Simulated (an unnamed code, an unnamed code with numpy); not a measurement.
# ThSO: photoexcited carriers and the lattice, part 2 of 2

Aim: how do the phonons, stress and gap of ThSO respond when electrons are lifted over the gap?

unnamed code; DFT PBEsol, scalar-relativistic, plane waves, PAW.

So far, gap on the ground-state mesh (eV): step 2 (run at the given cell) 0.983; step 3 (ground state, excited electrons 0 e/cell) 0.983.

**4. Phonons, excited electrons 0 e/cell**

The force constants come from forces on displaced atoms.

Input file input.yaml:

```yaml
crystal:
  lattice:
    - [3.963, 0.0, 0.0]
    - [0.0, 3.963, 0.0]
    - [0.0, 0.0, 6.746]
  atoms:
    - { symbol: Th, position: [0.0, 0.5, 0.1990942316] }
    - { symbol: Th, position: [0.5, 0.0, 0.8009057684] }
    - { symbol: S, position: [0.0, 0.5, 0.6385959792] }
    - { symbol: S, position: [0.5, 0.0, 0.3614040208] }
    - { symbol: O, position: [0.0, 0.0, 0.0] }
    - { symbol: O, position: [0.5, 0.5, 0.0] }
kpoints:
  mp_grid: { grid: [8, 8, 6] }
hamiltonian:
  xc: pbesol
scf:
  occupations: { method: fermi_dirac, width: 0.026 }
  n_extra_bands: 12
output:
  eigenvalues: true
phonons:
  method: fd
  supercell: [1, 1, 1]
```

On the command line:

```
$ dft run input.yaml --threads 4 --pin off --max-ram 9216MiB --backend cpu --events-out ev --progress --plain --runs-dir out
```

Numbers of over 12 decimals in the logs are rounded to 6 here.

Output:

```text
[...]
Crystal: 6 atoms, lattice volume = 105.948 Å³
Basis set: ecut = 420 eV, 2079 PW (Γ), exchange–correlation on 54×54×96 points (8 copies of the dense FFT grid, shifted against one another)
Bands: 36, of which v1, the nominal top of the filled ones, is band 24 counted from 1 (23 counted from 0)
Symmetry: 16 space group operations
k-points: 60 of 384
[...]
SCF iter   1: F=—  HF=-29017.293997 eV  |F-HF|=—  |Δ(HF+E_count)|=         —  Δρ=1.18e-2  dr2=1.32e-1  ethr=1.77e-3  ⟨swp⟩=6.5  Hψ=9323  notcnv=0  defer=15
[...]
SCF iter   9: F=-29017.270801 eV  HF=-29017.270801 eV  |F-HF|=3.64e-12  |Δ(HF+E_count)|=  1.02e-10  Δρ=8.62e-8  dr2=8.19e-12  ethr=1.00e-12  ⟨swp⟩=10.4  Hψ=9768  notcnv=0
SCF 1 converged in 9 iterations: F = -29017.270801 eV  dr2 = 8.19e-12
[...]
Symmetry: 1 space group operations
k-points: 196 of 384 (time reversal used)
[...]
SCF iter   7: F=-29017.270775 eV  HF=-29017.270775 eV  |F-HF|=3.64e-12  |Δ(HF+E_count)|=  1.09e-11  Δρ=2.73e-8  dr2=8.27e-13  ethr=1.00e-12  ⟨swp⟩=5.9  Hψ=27727  notcnv=0
SCF 2 converged in 7 iterations: F = -29017.270775 eV  dr2 = 8.27e-13
[...]
Symmetry: 2 space group operations
k-points: 114 of 384 (time reversal used)
[...]
SCF iter   7: F=-29017.270769 eV  HF=-29017.270769 eV  |F-HF|=3.64e-12  |Δ(HF+E_count)|=  1.09e-11  Δρ=4.49e-8  dr2=2.43e-12  ethr=1.00e-12  ⟨swp⟩=5.0  Hψ=18111  notcnv=0
SCF 3 converged in 7 iterations: F = -29017.270769 eV  dr2 = 2.43e-12
[...]
SCF iter   4: F=-29017.270772 eV  HF=-29017.270772 eV  |F-HF|=1.46e-11  |Δ(HF+E_count)|=  7.28e-12  Δρ=7.20e-8  dr2=3.97e-12  ethr=1.00e-12  ⟨swp⟩=5.0  Hψ=17674  notcnv=0
SCF 4 converged in 4 iterations: F = -29017.270772 eV  dr2 = 3.97e-12
[...]
SCF iter   7: F=-29017.270784 eV  HF=-29017.270784 eV  |F-HF|=3.64e-12  |Δ(HF+E_count)|=  3.27e-11  Δρ=4.81e-8  dr2=2.98e-12  ethr=1.00e-12  ⟨swp⟩=6.0  Hψ=17307  notcnv=0
SCF 5 converged in 7 iterations: F = -29017.270784 eV  dr2 = 2.98e-12
[...]
SCF iter   5: F=-29017.270784 eV  HF=-29017.270784 eV  |F-HF|=0.00e0  |Δ(HF+E_count)|=  7.28e-12  Δρ=1.62e-8  dr2=2.43e-13  ethr=1.00e-12  ⟨swp⟩=5.1  Hψ=14525  notcnv=0
SCF 6 converged in 5 iterations: F = -29017.270784 eV  dr2 = 2.43e-13
SCF converged after 9 iterations
Free energy (F): -29017.270801 eV
[...]
Internal energy: -29017.270801 eV  (E = F + TS)
E sigma→0 (E₀):  -29017.270801 eV
Fermi energy:    12.762247 eV
[...]
--- Forces (eV/Å), atoms counted from 1 ---
  atom   1  Th     0.00000000     0.00000000    -0.00073771
  atom   2  Th     0.00000000     0.00000000     0.00073771
  atom   3  S      0.00000000     0.00000000     0.00015463
  atom   4  S      0.00000000     0.00000000    -0.00015463
  atom   5  O      0.00000000     0.00000000     0.00000000
  atom   6  O      0.00000000     0.00000000    -0.00000000
  max |Σ_I F_I| component: 1.08e-19 eV/Å
--- Band table (eV; the first three rows and the last of 60) ---
  k-point 0: bands = [... 20 lower, 10.3778, 12.2371, 12.2595, 12.2595, 13.2421, 14.6651, 15.2484, 15.4777, ... 8 higher]
  k-point 1: bands = [... 20 lower, 10.4993, 11.9774, 12.1574, 12.1574, 13.3374, 14.5742, 15.2570, 15.5097, ... 8 higher]
  k-point 2: bands = [... 20 lower, 10.7744, 11.4046, 11.9060, 11.9060, 13.5981, 14.3204, 15.2779, 15.5701, ... 8 higher]
  k-point 59: bands = [... 20 lower, 11.1608, 11.1608, 11.2724, 11.2724, 15.3089, 15.3089, 15.4039, 15.4039, ... 8 higher]
--- Phonons: 5 displaced members + reference (amplitude 0.0025 Å, Σ member SCF iterations 30) ---
  symmetry images taken by strict's conditions (phonons.symmetry_images: auto; settled by no image being taken that strict refuses)
  ASR residual: 2.174e-4 → 0.000e0 eV/Å²; symmetrization residual: 9.761e-5 eV/Å²
  largest component of a force at the reference: 7.4e-4 eV/Å
  ASR residual per site (eV/Å²): 9.28e-5 9.28e-5 2.17e-4 2.17e-4 1.01e-4 1.01e-4
  Γ frequencies (cm⁻¹): 0.00 0.00 0.00 90.98 90.98 165.36 167.29 167.29 202.38 215.01 215.01 268.60 295.29 295.29 339.33 434.73 434.73 469.18
  density of states and harmonic sums: on the 16×16×9 q-mesh, interpolated from the force constants of a 1×1×1 supercell (no non-analytic term)
  largest difference from the sums on the solved wave vectors: F 5.64e-1 eV, S 8.23e-4 and C_V 2.58e-4 eV/K
  zero-point energy: 0.253538 eV/cell   skipped modes (ω ≤ 0): 3   left out of the sums: 7.23e-5 of the cell's modes: C_V's classical limit lies that fraction below 3 k_B per atom; for a crystal, a wire or a layer, F and S can be off by more, and a phonons.interpolated_qmesh denser along its periods is the remedy for the sampling
```

It took 38 s on 4 threads of AMD EPYC 7B13 (Zen 3), shared host; peak memory 0.95 GiB.

This step gave:

- point group: 4/mmm

**5. Self-consistent run, excited carriers**

input.yaml, as its differences from that of step 4:

```diff
@@ -17,8 +17,8 @@
 scf:
-  occupations: { method: fermi_dirac, width: 0.026 }
+  occupations: { method: fermi_dirac, width: 0.026, conduction_electrons: 0.06 }
   n_extra_bands: 12
 output:
+  forces: true
+  stress: true
   eigenvalues: true
-phonons:
-  method: fd
-  supercell: [1, 1, 1]
+  populations: true
```

Output:

```text
[...]
Crystal: 6 atoms, lattice volume = 105.948 Å³
Basis set: ecut = 420 eV, 2079 PW (Γ), exchange–correlation on 54×54×96 points (8 copies of the dense FFT grid, shifted against one another)
Bands: 37, of which v1, the nominal top of the filled ones, is band 24 counted from 1 (23 counted from 0)
Symmetry: 16 space group operations
[...]
k-points: 60 of 384
[...]
k-point 2: bands = [... 20 lower, 10.7593, 11.3806, 11.8887, 11.8887, 13.6077, 14.3333, 15.2904, 15.5775, ... 9 higher]
  k-point 59: bands = [... 20 lower, 11.1409, 11.1409, 11.2570, 11.2570, 15.3249, 15.3249, 15.4159, 15.4159, ... 9 higher]
--- Löwdin populations: 6 sites ---
  site symbol       q [e]
     0     Th     11.2298
     1     Th     11.2298
     2      S      6.2531
     3      S      6.2531
     4      O      6.4479
     5      O      6.4479
  spilling = 0.002885 (of n_electrons = 48.000000)
[key lines of the parts left out:]
SCF converged after 9 iterations
Free energy (F): -29017.189315 eV
Fermi energy:    12.886678 (holes 12.097664, electrons 13.675692) eV
P = ⅓ Tr σ = -3.1429 GPa (-31.429 kbar)
```

Run time: 4.2 s. Hardware: 4 threads; peak memory 0.57 GiB; 15 s of CPU time.

**6. Phonons, excited electrons 0.06 e/cell**

input.yaml, as its differences from that of step 5:

```diff
@@ -20,5 +20,5 @@
 output:
-  forces: true
-  stress: true
   eigenvalues: true
-  populations: true
+phonons:
+  method: fd
+  supercell: [1, 1, 1]
```

Output:

```text
[...]
Crystal: 6 atoms, lattice volume = 105.948 Å³
Basis set: ecut = 420 eV, 2079 PW (Γ), exchange–correlation on 54×54×96 points (8 copies of the dense FFT grid, shifted against one another)
Bands: 37, of which v1, the nominal top of the filled ones, is band 24 counted from 1 (23 counted from 0)
Symmetry: 16 space group operations
k-points: 60 of 384
[...]
k-point 2: bands = [... 20 lower, 10.7593, 11.3806, 11.8887, 11.8887, 13.6077, 14.3333, 15.2904, 15.5775, ... 9 higher]
  k-point 59: bands = [... 20 lower, 11.1409, 11.1409, 11.2570, 11.2570, 15.3249, 15.3249, 15.4159, 15.4159, ... 9 higher]
[...]
ASR residual: 1.264e-4 → 0.000e0 eV/Å²; symmetrization residual: 3.141e-4 eV/Å²
  largest component of a force at the reference: 5.7e-2 eV/Å
  ASR residual per site (eV/Å²): 1.26e-4 1.26e-4 3.59e-5 3.59e-5 5.23e-5 5.23e-5
[...]
[key lines of the parts left out:]
SCF converged after 12 iterations
Free energy (F): -29017.189315 eV
Fermi energy:    12.886668 (holes 12.097654, electrons 13.675682) eV
```

The job ended after 41 s (4 threads; peak memory 0.94 GiB).

**7. Self-consistent run, excited carriers**

input.yaml, the sections that differ from step 6:

```yaml
scf:
  occupations: { method: fermi_dirac, width: 0.026, conduction_electrons: 0.24 }
  n_extra_bands: 12
output:
  forces: true
  stress: true
  eigenvalues: true
  populations: true
# crystal, kpoints, hamiltonian: as in step 6
# phonons: removed
```

Output:

```text
[...]
Crystal: 6 atoms, lattice volume = 105.948 Å³
Basis set: ecut = 420 eV, 2079 PW (Γ), exchange–correlation on 54×54×96 points (8 copies of the dense FFT grid, shifted against one another)
Bands: 37, of which v1, the nominal top of the filled ones, is band 24 counted from 1 (23 counted from 0)
Symmetry: 16 space group operations
[...]
k-points: 60 of 384
[...]
k-point 2: bands = [... 20 lower, 10.7168, 11.3123, 11.8389, 11.8389, 13.6402, 14.3781, 15.3417, 15.6101, ... 9 higher]
  k-point 59: bands = [... 20 lower, 11.0855, 11.0855, 11.2130, 11.2130, 15.3866, 15.3866, 15.4645, 15.4645, ... 9 higher]
--- Löwdin populations: 6 sites ---
  site symbol       q [e]
     0     Th     11.2615
     1     Th     11.2615
     2      S      6.2186
     3      S      6.2186
     4      O      6.4463
     5      O      6.4463
  spilling = 0.003063 (of n_electrons = 48.000000)
[key lines of the parts left out:]
SCF converged after 9 iterations
Free energy (F): -29016.829107 eV
Fermi energy:    13.050415 (holes 11.866459, electrons 14.234371) eV
P = ⅓ Tr σ = -3.4639 GPa (-34.639 kbar)
```

Wall time 4 s (4 threads); peak memory 0.58 GiB; 14 s of CPU time.

Forces of up to 0.21 eV/Å remain, so this geometry is not at rest at this level.

**8. Phonons, excited electrons 0.24 e/cell**

input.yaml, as its differences from that of step 7:

```diff
@@ -20,5 +20,5 @@
 output:
-  forces: true
-  stress: true
   eigenvalues: true
-  populations: true
+phonons:
+  method: fd
+  supercell: [1, 1, 1]
```

Output:

```text
[...]
Crystal: 6 atoms, lattice volume = 105.948 Å³
Basis set: ecut = 420 eV, 2079 PW (Γ), exchange–correlation on 54×54×96 points (8 copies of the dense FFT grid, shifted against one another)
Bands: 37, of which v1, the nominal top of the filled ones, is band 24 counted from 1 (23 counted from 0)
Symmetry: 16 space group operations
k-points: 60 of 384
[...]
k-point 2: bands = [... 20 lower, 10.7169, 11.3123, 11.8389, 11.8389, 13.6402, 14.3781, 15.3418, 15.6101, ... 9 higher]
  k-point 59: bands = [... 20 lower, 11.0855, 11.0855, 11.2130, 11.2130, 15.3866, 15.3866, 15.4646, 15.4646, ... 9 higher]
[...]
ASR residual: 8.745e-5 → 0.000e0 eV/Å²; symmetrization residual: 4.116e-4 eV/Å²
  largest component of a force at the reference: 2.1e-1 eV/Å
  ASR residual per site (eV/Å²): 8.75e-5 8.75e-5 3.61e-5 3.61e-5 3.29e-5 3.29e-5
[...]
[key lines of the parts left out:]
SCF converged after 12 iterations
Free energy (F): -29016.829107 eV
Fermi energy:    13.050406 (holes 11.866449, electrons 14.234363) eV
```

Elapsed: 41 s, on 4 threads; peak memory 0.95 GiB.

**9. The series**

This step: DFT PBEsol, scalar-relativistic, plane waves, PAW (unnamed code with numpy post-processing).

At the cell of the ground state; adiabatic phonons, no LO-TO term. Series, by row:

```csv
x electrons a cell held in the conduction bands (e/cell),carriers (cm^-3),pressure change (GPa),gap between the band sets (eV),Fermi level - valence top (eV),largest force component (eV/Å),highest Γ mode (cm⁻¹),lowest optical Γ mode (cm⁻¹),lowest mode off Γ (cm⁻¹)
0,0,0,0.9827,-,7.00e-4,469.2,91,-
0.06,5.66e20,-0.197,1.01,-,0.0572,458.2,92,-
0.24,2.27e21,-0.518,1.093,-,0.2105,435.7,92.8,-
```

The frequency by x electrons a cell held in the conduction bands:

```
x electrons a cell held in the conduction bands (e/cell)  highest Γ mode (cm⁻¹)  lowest optical Γ mode (cm⁻¹)
                                                  0.0000                    469                            91
                                                  0.0600                    458                            92
                                                  0.2400                    436                          92.8
```

**10. Results**

| Property | Result |
| --- | --- |
| x electrons a cell held in the conduction bands (e/cell), first and last | 0 and 0.24 |
| carriers (cm^-3), first and last | 0 and 2.27e21 |
| pressure change (GPa), first and last | 0 and -0.518 |
| gap between the band sets (eV), first and last | 0.9827 and 1.093 |
| largest force component (eV/Å), first and last | 7.00e-4 and 0.2105 |
| highest Γ mode (cm⁻¹), first and last | 469.2 and 435.7 |
| lowest optical Γ mode (cm⁻¹), first and last | 91 and 92.8 |

What this shows: With 0.24 excited electrons a cell the highest zone-centre frequency falls by 7.1 %. The highest zone-centre frequency goes from 469 to 436 cm⁻¹ at the last point. At the last point the carriers lower the mean pressure on the clamped cell by 0.5 GPa. Frequencies are ranked by size, not followed by pattern, so where modes cross a single mode can soften far more than these figures show. In the members of the series only the zone centre was solved for the phonons. The ions stay at their ground-state places. The gap column is the Kohn–Sham value and leaves out the change in screened exchange among the carriers. Electrons and holes keep separate Fermi levels, as after a light pulse and before recombination. Spin–orbit coupling is left out, which can shift and split bands of the heavier elements.

[Launcher and loader lines and one remark on files are left out of these logs.]

[Logs are printed without paths, hosts, clocks, repeated set-up lines and the standing remarks that a program may print on its own settings, such as how far it seeks lower states.]

[Hosts, paths, dates, database ids (printed as entryN), source tags and the programs' standing remarks are cut or masked in the printed files.]
